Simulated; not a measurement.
# Ti (P6_3/mmc): ballistic conductance, part 2 of 2

Wanted: the ballistic conductance of Ti (P6_3/mmc) along low-index directions, as a figure of merit for narrow wires.

unnamed code; plane-wave DFT, PBE, PAW files; ballistic transport by layer matching (Landauer), zero bias.

So far, lead conductance per cell (G₀): step 3 (current along the normal of (001)) 0.644.

### Step 5. Figures of merit

This step: plane-wave DFT, PBE, PAW files; ballistic transport by layer matching (Landauer), zero bias; Drude sums at 300 K from the states by energy.

This step gave:

* neutral level: 0.03678 eV from the run's Fermi level
* DOS at the Fermi level: 1.883 states/eV a cell
* DOS at the Fermi level per atom: 0.9414 states/eV an atom
* plasma energies: 3.723, 3.723, 3.822 eV
* r.m.s. Fermi speed: 318250 m/s
* resistivity × relaxation time, principal values: 3.35e-21, 3.53e-21, 3.53e-21 Ω m s
* resistivity × relaxation time: 3.47e-21 Ω m s

Conductivity over relaxation time, 300 K, Cartesian axes of the cell (S/(m s)):

```
283264000000000000000                  2621                     0
                 2621 283264000000000000000                     0
                    0                     0 298562000000000000000
```

Table of density of states, thermal kernel of 300 K by energy, zero at the neutral level; read off at these points:

energy (eV), density of states, thermal kernel of 300 K (states/eV a cell) and a bar from the least value:
```
    -1.50       2.27 #####
    -1.40       2.17 #####
    -1.30       2.32 ######
    -1.20       2.39 ######
    -1.10       2.73 #########
    -1.00       3.09 ############
    -0.90       3.39 ##############
    -0.80       3.76 #################
    -0.70       4.14 ####################
    -0.65       4.04 ###################
    -0.55       3.66 ################
    -0.45       2.35 ######
    -0.35       1.57 
    -0.25       1.64 #
    -0.15       1.59 
    -0.05       1.70 #
     0.00       1.88 ##
     0.05       2.25 #####
     0.15       3.85 ##################
     0.25       4.50 #######################
     0.35       4.37 ######################
     0.45       4.30 #####################
     0.55       4.23 ####################
     0.65       4.31 #####################
     0.80       4.94 ##########################
     0.90       4.97 ##########################
     1.00       5.35 #############################
     1.05       5.46 ##############################
     1.10       5.18 ############################
     1.20       3.87 ##################
     1.30       3.19 ############
     1.40       2.98 ###########
     1.50       2.40 ######
```

Table of squared plasma energy by chemical potential, zero at the neutral level:

```csv
chemical potential (eV),xx = yy (eV²),zz (eV²)
-1.50,11.3,11.3
-1.40,9.31,12.0
-1.30,7.98,14.0
-1.20,8.30,16.9
-1.10,10.2,19.9
-1.00,12.4,25.5
-0.90,14.4,31.8
-0.80,15.5,35.1
-0.65,15.9,30.9
-0.55,14.9,23.2
-0.45,12.9,13.7
-0.35,11.8,9.83
-0.25,12.3,11.8
-0.15,12.8,13.4
-0.05,13.4,14.3
0.00,13.9,14.6
0.05,14.6,14.9
0.15,17.7,16.0
0.25,22.2,19.4
0.35,25.5,23.6
0.45,26.8,25.9
0.55,25.8,26.2
0.65,23.3,25.7
0.80,21.9,21.3
0.90,21.4,17.8
1.00,20.6,17.5
1.10,17.5,21.7
1.20,14.0,23.5
1.30,11.2,23.7
1.40,9.19,25.2
1.50,8.84,27.8
```

The last column is rho x lambda for a spherical Fermi surface alone. Sharvin, by row:

```
   run  G per area (S/m²)  0.75 / (G per area) (Ω m²)
hkl001            6.62e14                    1.13e-15
hkl100            5.80e14                    1.29e-15
```

### Step 6. Transmission mesh of span 20 Å

This rung of the mesh ladder takes 8×8 points.

This step: plane-wave DFT, PBE, PAW files; ballistic transport by layer matching (Landauer), zero bias.

System of this step: Ti. Symmetry: P6_3/mmc, No. 194, hexagonal system. Conventional cell: a = 2.950 Å, b = 2.950 Å, c = 4.686 Å, α = 90.00°, β = 90.00°, γ = 120.00°. Nearest to Ti lie 12 Ti at 2.90 to 2.95 Å. built on the (0 0 1) plane.

Input file input.yaml:

```yaml
crystal:
  lattice:
    - [2.95, 0.0, 0.0]
    - [-1.475, 2.5547749412, 0.0]
    - [0.0, 0.0, 4.686]
  atoms:
    - { symbol: Ti, position: [0.6666666667, 0.3333333333, 0.25] }
    - { symbol: Ti, position: [0.3333333333, 0.6666666667, 0.75] }
hamiltonian:
  xc: pbe
scf:
  occupations: { method: fermi_dirac, width: 0.1 }
kpoints:
  mp_grid: { grid: [15, 15, 9] }
output:
  transmission: { leads: [[0, 0]], kmesh: [8, 8], e_range: [-0.27, 0.27], de: 0.036 }
```

The run is started by

```
$ dft run input.yaml --threads 4 --pin off --max-ram 14336MiB --backend cpu --events-out ev --progress --plain --runs-dir out
```

Numbers of over 12 decimals in the logs are rounded to 6 here.

The program printed:

```text
[...]
Crystal: 2 atoms, lattice volume = 35.316 Å³
Basis set: ecut = 420 eV, 687 PW (Γ)
Bands: 16, of which v1, the nominal top of the filled ones, is band 12 counted from 1 (11 counted from 0)
Symmetry: 24 space group operations
[...]
k-points: 135 of 2025
[...]
SCF iter   1: F=—  HF=-4999.367705 eV  |F-HF|=—  |Δ(HF+E_count)|=         —  Δρ=4.07e-3  dr2=2.59e-3  ethr=1.77e-3  ⟨swp⟩=4.4  Hψ=20162  notcnv=0
[...]
SCF iter   6: F=-4999.367378 eV  HF=-4999.367378 eV  |F-HF|=4.55e-12  |Δ(HF+E_count)|=   3.75e-9  Δρ=3.41e-7  dr2=2.25e-11  ethr=1.86e-11  ⟨swp⟩=1.3  Hψ=6562  notcnv=0
SCF 1 converged in 6 iterations: F = -4999.367378 eV  dr2 = 2.25e-11
[...]
transmission: 6 of 60 steps passed
transmission: 12 of 60 steps passed
[...]
transmission: 60 of 60 steps passed
SCF converged after 6 iterations
Free energy (F): -4999.367378 eV
[...]
Internal energy: -4999.289201 eV  (E = F + TS)
E sigma→0 (E₀):  -4999.328290 eV
Entropy (-TS):   -0.078177 eV (-39.088 meV/atom)
Fermi energy:    13.102245 eV
[...]
--- Band table (eV; the first three rows and the last of 135) ---
  k-point 0: bands = [... 8 lower, 6.9739, 10.4790, 13.8174, 13.8956, 13.8956, 13.9908, 14.3785, 14.3785, ... 4 higher]
  k-point 1: bands = [... 8 lower, 7.0763, 10.4218, 13.6472, 13.8476, 13.8476, 13.9343, 14.3236, 14.3236, ... 4 higher]
  k-point 2: bands = [... 8 lower, 7.3766, 10.2066, 13.3123, 13.7689, 13.7689, 13.7761, 14.1850, 14.1850, ... 4 higher]
  k-point 134: bands = [... 8 lower, 11.8693, 11.9271, 12.0625, 12.0625, 12.9117, 12.9117, 14.6712, 14.9165, ... 4 higher]
--- Transmission ---
  basis      : 61 plane waves across, 6 finite elements along
  points     : 10, standing for a mesh of 8 x 8
[...]
crystal 0  : Ti2, at the sites [0, 0], period 4.6860 Å: whole cells are its period
[...]
filled         : 33.5 meV under the level at which it is neutral
    channels       : 5.937500e-1 a spin
[...]
slowest decay  : 0.0948 /Å at (0.1250, 0.1250)
```

The job ended after 7.1 s (4 threads of Arm Neoverse N1, shared host; peak memory 0.36 GiB).

The run finished with changed settings (output.transmission.kmesh = [8, 8]); it serves as a test.

### Step 7. Transmission mesh of span 40 Å

This rung of the mesh ladder takes 16×16 points.

input.yaml: that of step 6 with these lines changed.

```diff
@@ -15,2 +15,6 @@
 output:
-  transmission: { leads: [[0, 0]], kmesh: [8, 8], e_range: [-0.27, 0.27], de: 0.036 }
+  transmission:
+    leads: [[0, 0]]
+    kmesh: [16, 16]
+    e_range: [-0.27, 0.27]
+    de: 0.036
```

The program printed:

```text
[...]
Crystal: 2 atoms, lattice volume = 35.316 Å³
Basis set: ecut = 420 eV, 687 PW (Γ)
Bands: 16, of which v1, the nominal top of the filled ones, is band 12 counted from 1 (11 counted from 0)
Symmetry: 24 space group operations
[...]
k-points: 135 of 2025
[...]
SCF iter   1: F=—  HF=-4999.367705 eV  |F-HF|=—  |Δ(HF+E_count)|=         —  Δρ=4.07e-3  dr2=2.59e-3  ethr=1.77e-3  ⟨swp⟩=4.4  Hψ=20162  notcnv=0
[...]
SCF iter   6: F=-4999.367378 eV  HF=-4999.367378 eV  |F-HF|=4.55e-12  |Δ(HF+E_count)|=   3.75e-9  Δρ=3.41e-7  dr2=2.25e-11  ethr=1.86e-11  ⟨swp⟩=1.3  Hψ=6562  notcnv=0
SCF 1 converged in 6 iterations: F = -4999.367378 eV  dr2 = 2.25e-11
[...]
transmission: 18 of 180 steps passed
transmission: 36 of 180 steps passed
[...]
transmission: 180 of 180 steps passed
SCF converged after 6 iterations
Free energy (F): -4999.367378 eV
[...]
Internal energy: -4999.289201 eV  (E = F + TS)
E sigma→0 (E₀):  -4999.328290 eV
Entropy (-TS):   -0.078177 eV (-39.088 meV/atom)
Fermi energy:    13.102245 eV
[...]
--- Band table (eV; the first three rows and the last of 135) ---
  k-point 0: bands = [... 8 lower, 6.9739, 10.4790, 13.8174, 13.8956, 13.8956, 13.9908, 14.3785, 14.3785, ... 4 higher]
  k-point 1: bands = [... 8 lower, 7.0763, 10.4218, 13.6472, 13.8476, 13.8476, 13.9343, 14.3236, 14.3236, ... 4 higher]
  k-point 2: bands = [... 8 lower, 7.3766, 10.2066, 13.3123, 13.7689, 13.7689, 13.7761, 14.1850, 14.1850, ... 4 higher]
  k-point 134: bands = [... 8 lower, 11.8693, 11.9271, 12.0625, 12.0625, 12.9117, 12.9117, 14.6712, 14.9165, ... 4 higher]
--- Transmission ---
  basis      : 61 plane waves across, 6 finite elements along
  points     : 30, standing for a mesh of 16 x 16
[...]
crystal 0  : Ti2, at the sites [0, 0], period 4.6860 Å: whole cells are its period
[...]
filled         : 35.7 meV under the level at which it is neutral
    channels       : 7.109375e-1 a spin
[...]
slowest decay  : 0.0619 /Å at (0.2500, 0.1875)
```

Run time: 17 s. Hardware: 4 threads; peak memory 0.36 GiB.

The run finished with changed settings (output.transmission.kmesh = [16, 16]); it serves as a test.

### Step 8. Transmission mesh of span 130 Å: output.transmission.kmesh = [52, 52]

This rung of the mesh ladder takes 52×52 points.

input.yaml: that of step 7 with these lines changed.

```diff
@@ -17,3 +17,3 @@
     leads: [[0, 0]]
-    kmesh: [16, 16]
+    kmesh: [52, 52]
     e_range: [-0.27, 0.27]
```

The program printed:

```text
[...]
Crystal: 2 atoms, lattice volume = 35.316 Å³
Basis set: ecut = 420 eV, 687 PW (Γ)
Bands: 16, of which v1, the nominal top of the filled ones, is band 12 counted from 1 (11 counted from 0)
Symmetry: 24 space group operations
[...]
k-points: 135 of 2025
[...]
SCF iter   1: F=—  HF=-4999.367705 eV  |F-HF|=—  |Δ(HF+E_count)|=         —  Δρ=4.07e-3  dr2=2.59e-3  ethr=1.77e-3  ⟨swp⟩=4.4  Hψ=20162  notcnv=0
[...]
SCF iter   6: F=-4999.367378 eV  HF=-4999.367378 eV  |F-HF|=4.55e-12  |Δ(HF+E_count)|=   3.75e-9  Δρ=3.41e-7  dr2=2.25e-11  ethr=1.86e-11  ⟨swp⟩=1.3  Hψ=6562  notcnv=0
SCF 1 converged in 6 iterations: F = -4999.367378 eV  dr2 = 2.25e-11
[...]
transmission: 156 of 1512 steps passed
transmission: 306 of 1512 steps passed
[...]
transmission: 1512 of 1512 steps passed
SCF converged after 6 iterations
Free energy (F): -4999.367378 eV
[...]
Internal energy: -4999.289201 eV  (E = F + TS)
E sigma→0 (E₀):  -4999.328290 eV
Entropy (-TS):   -0.078177 eV (-39.088 meV/atom)
Fermi energy:    13.102245 eV
[...]
--- Band table (eV; the first three rows and the last of 135) ---
  k-point 0: bands = [... 8 lower, 6.9739, 10.4790, 13.8174, 13.8956, 13.8956, 13.9908, 14.3785, 14.3785, ... 4 higher]
  k-point 1: bands = [... 8 lower, 7.0763, 10.4218, 13.6472, 13.8476, 13.8476, 13.9343, 14.3236, 14.3236, ... 4 higher]
  k-point 2: bands = [... 8 lower, 7.3766, 10.2066, 13.3123, 13.7689, 13.7689, 13.7761, 14.1850, 14.1850, ... 4 higher]
  k-point 134: bands = [... 8 lower, 11.8693, 11.9271, 12.0625, 12.0625, 12.9117, 12.9117, 14.6712, 14.9165, ... 4 higher]
--- Transmission ---
  basis      : 61 plane waves across, 6 finite elements along
  points     : 252, standing for a mesh of 52 x 52
[...]
crystal 0  : Ti2, at the sites [0, 0], period 4.6860 Å: whole cells are its period
[...]
filled         : 36.5 meV under the level at which it is neutral
    channels       : 6.553254e-1 a spin
[...]
slowest decay  : 0.0204 /Å at (0.4038, 0.1538)
```

Run time: 2.1 min. Hardware: 4 threads; peak memory 0.36 GiB.

This step gave:

```yaml
free_energy: -4999.3674 eV
energy_at_zero_smearing: -4999.3283 eV
cell_area: 7.537 Å²
ballistic_conductance_of_the_lead: 6.65e14 S/m²
estimated_errors_of_the_lead_s_conductance: 0, 2.4, 4.9 % (band edges, k-mesh, distance from neutral)
lead_conductance_per_cell: 0.6467 G₀
```

Per spin. Table of open channels, zone mean, lead by energy, zero at the Fermi level:

| energy (eV) | open channels, zone mean, lead |
| --- | --- |
| -0.270 | 0.497 |
| -0.234 | 0.521 |
| -0.198 | 0.588 |
| -0.162 | 0.572 |
| -0.126 | 0.572 |
| -0.090 | 0.597 |
| -0.054 | 0.628 |
| -0.018 | 0.626 |
| 0.018 | 0.655 |
| 0.054 | 0.682 |
| 0.090 | 0.749 |
| 0.126 | 0.791 |
| 0.162 | 0.877 |
| 0.198 | 0.962 |
| 0.234 | 0.984 |
| 0.270 | 1.07 |

Open channels over k1 and k2. At -0.0180 eV from the Fermi level (the log's summary may quote the solved energy on the other side of it).

Ten even steps from '0' (0.00) to '9' (2.00), each cell a mean:
```
000000246300000000008999993000
000000000000000000008999999600
000000000000000000008999999982
100000000000000000004999999999
910000000000000000001899999999
930000000000000000000199999999
710000002886678520000004799999
000000003745886574000000011111
000000003669999986500000000000
000000003679999999662000000000
000000001858999799957200000000
000000000475999999986800000000
000000000016799999995700000000
000000000000566899965700000000
366662100000038566556900000001
999999952000001465556300000007
999999998100000000000000000006
899999999800000000000000000001
299999999930000000000000000000
017999999930000000000000000000
000599999930000000000010000000
000036999920000000001898400000
```
Columns: k1 (b1) from -0.5 to 0.481; rows upwards: k2 (b2) from -0.5 to 0.481.

K parallel (0, 0); listed up to 1.5 Å⁻¹. The Im kz of the slowest decaying states by energy, zero at the Fermi level:

| energy (eV) | decay 1 (Å⁻¹) | decay 2 (Å⁻¹) |
| --- | --- | --- |
| -0.270 | 0.213 | 0.655 |
| -0.234 | 0.199 | 0.644 |
| -0.198 | 0.184 | 0.632 |
| -0.162 | 0.166 | 0.620 |
| -0.126 | 0.146 | 0.608 |
| -0.090 | 0.121 | 0.595 |
| -0.054 | 0.0881 | 0.582 |
| -0.018 | 0.0263 | 0.569 |
| 0.018 | 0.555 | - |
| 0.054 | 0.541 | - |
| 0.090 | 0.526 | - |
| 0.126 | 0.510 | - |
| 0.162 | 0.494 | - |
| 0.198 | 0.476 | - |
| 0.234 | 0.458 | - |
| 0.270 | 0.439 | - |

### Step 9. Conductance against the mesh

This step: plane-wave DFT, PBE, PAW files; ballistic transport by layer matching (Landauer), zero bias; conductance against the mesh across the current.

Table of ballistic conductance of the lead by span of the mesh:

| span of the mesh (Å) | ballistic conductance of the lead (S/m²) |
| --- | --- |
| 20.0 | 5.9e14 |
| 40.0 | 6.9e14 |
| 80.0 | 6.6e14 |
| 130.0 | 6.6e14 |

### Step 10. Results

| Item | Value |
| --- | --- |
| Sharvin conductance along the normal of (001) | 6.6e14 S/m² |
| Sharvin conductance along the normal of (100) | 5.8e14 S/m² |
| DOS at the Fermi level per atom | 0.941 states/eV an atom |
| r.m.s. Fermi speed | 3.2e5 m/s |
| resistivity × relaxation time | 3.5e-21 Ω m s |

What this shows: Ti (P6_3/mmc) conducts ballistically at 0.58 to 0.66×10¹⁵ S/m², below copper's free-electron value, G0 k_F²/4π = 1.14×10¹⁵ S/m² for k_F = 1.36 Å⁻¹. The mean over these directions is 0.62×10¹⁵ S/m²; for a spherical Fermi surface 3/(4 G/A) would give ρλ = 12×10⁻¹⁶ Ω m², and narrow wires want a small ρλ. The best direction conducts 14 % more than the worst, well beyond the error estimate of up to 5.7 % for each. This Fermi surface has several sheets, so the spherical formula is a guide alone. With the measured resistivity, 39 µΩ cm at 273 K (CRC Handbook of Chemistry and Physics, 84th ed., 2003, Electrical Resistivity of Pure Metals), ρτ gives a relaxation time of 8.9 fs and a mean free path near 2.8 nm. A ballistic conductance counts channels; it says nothing of how often electrons scatter.

[Logs are printed without paths, hosts, clocks, repeated set-up lines and the standing remarks that a program may print on its own settings, such as how far it seeks lower states.]

[Hosts, paths, dates, database ids (printed as entryN), source tags and the programs' standing remarks are cut or masked in the printed files.]
